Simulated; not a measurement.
## TiAl3 (I4/mmm): pressure against volume, fitted and tested on a withheld row

System: TiAl3 (I4/mmm), 3 Al and 1 Ti in the cell. From the study “Phonons of TiAl3 (I4/mmm) against volume”.

Method: DFT PBEsol, scalar-relativistic, plane waves, PAW; PAW set soft_1. Settings shared by all rows: cutoff 420 eV, 16×16×16 k-mesh. The runs are without spin polarisation, although the cell has an odd electron count. The PAW files were made for PBE; the program adapts parts of them to the functional of the run, but their partial waves stay those of PBE, an approximation that was not tested in this session. Only the zone centre was solved, so an instability at another wavevector cannot show here.

Each row is one cell with its response, relaxed at fixed volume as far as symmetry leaves anything free; energies are extrapolated to zero smearing, and E0 is that at rest; shape and atoms are relaxed in each cell where symmetry leaves them free; all runs use 16×16×16 k points and Methfessel-Paxton smearing of 0.2 eV.

The table, with one value held back:

```csv
volume (Å³/atom),pressure (GPa)
14.004,?
14.316,11.00
14.627,7.82
14.938,4.95
15.249,2.35
15.405,1.14
15.56,0.00
15.872,-2.12
16.183,-4.04
16.494,-5.77
```

Fit the rows given and predict the pressure at volume = 14.004 Å³/atom.

**Law.** The bulk modulus is B = −dP/d ln V, and it changes with volume, so the pressure is fitted as a parabola in u = ln(V/15.405). In symbols, P = c0 + c1 u + c2 u², with pressure in GPa.

**Fit.** Least squares on 9 rows gives c0 = 1.1414, c1 = -116.978 and c2 = 235.23.

```csv
volume (Å³/atom),u,computed,fit,computed − fit
14.316,-0.073314,11.00,10.982,0.018
14.627,-0.051823,7.82,7.835,-0.015
14.938,-0.030784,4.95,4.965,-0.015
15.249,-0.010178,2.35,2.356,-0.006
15.405,0,1.14,1.141,-0.001
15.56,0.010011,0.00,-0.006,0.006
15.872,0.029864,-2.12,-2.142,0.022
16.183,0.049269,-4.04,-4.051,0.011
16.494,0.068305,-5.77,-5.751,-0.019
```

At V = 15.405, where u = 0, the slope gives B = −dP/d ln V = 117 GPa. The fit crosses zero pressure at u = 0.00996, V = 15.56 Å³/atom.

**Prediction.** At volume = 14.004 Å³/atom, u = -0.095349, so the law predicts 14.434 GPa. The computed value is 14.52 GPa, 0.086 above the prediction (0.6 % of it). The row lies beyond the fitted rows, so this is an extrapolation. The miss is 6 times the rms residual of the fit, 0.014.

Measured cost of this study's runs, whether or not they are used above (PBEsol, TiAl3, 4 atoms, k-mesh 16×16×16, cutoff 420 eV), all on 4 threads of Arm Neoverse V1, shared host:

| run | runs | wall time |
| --- | --- | --- |
| cell relaxation | 11 | 18 to 25 s each |
| DFPT phonons | 10 | 1.7 to 1.9 min each |

[Logs are printed without paths, hosts, clocks, repeated set-up lines and the standing remarks that a program may print on its own settings, such as how far it seeks lower states.]

[Hosts, paths, dates, database ids (printed as entryN), source tags and the programs' standing remarks are cut or masked in the printed files.]
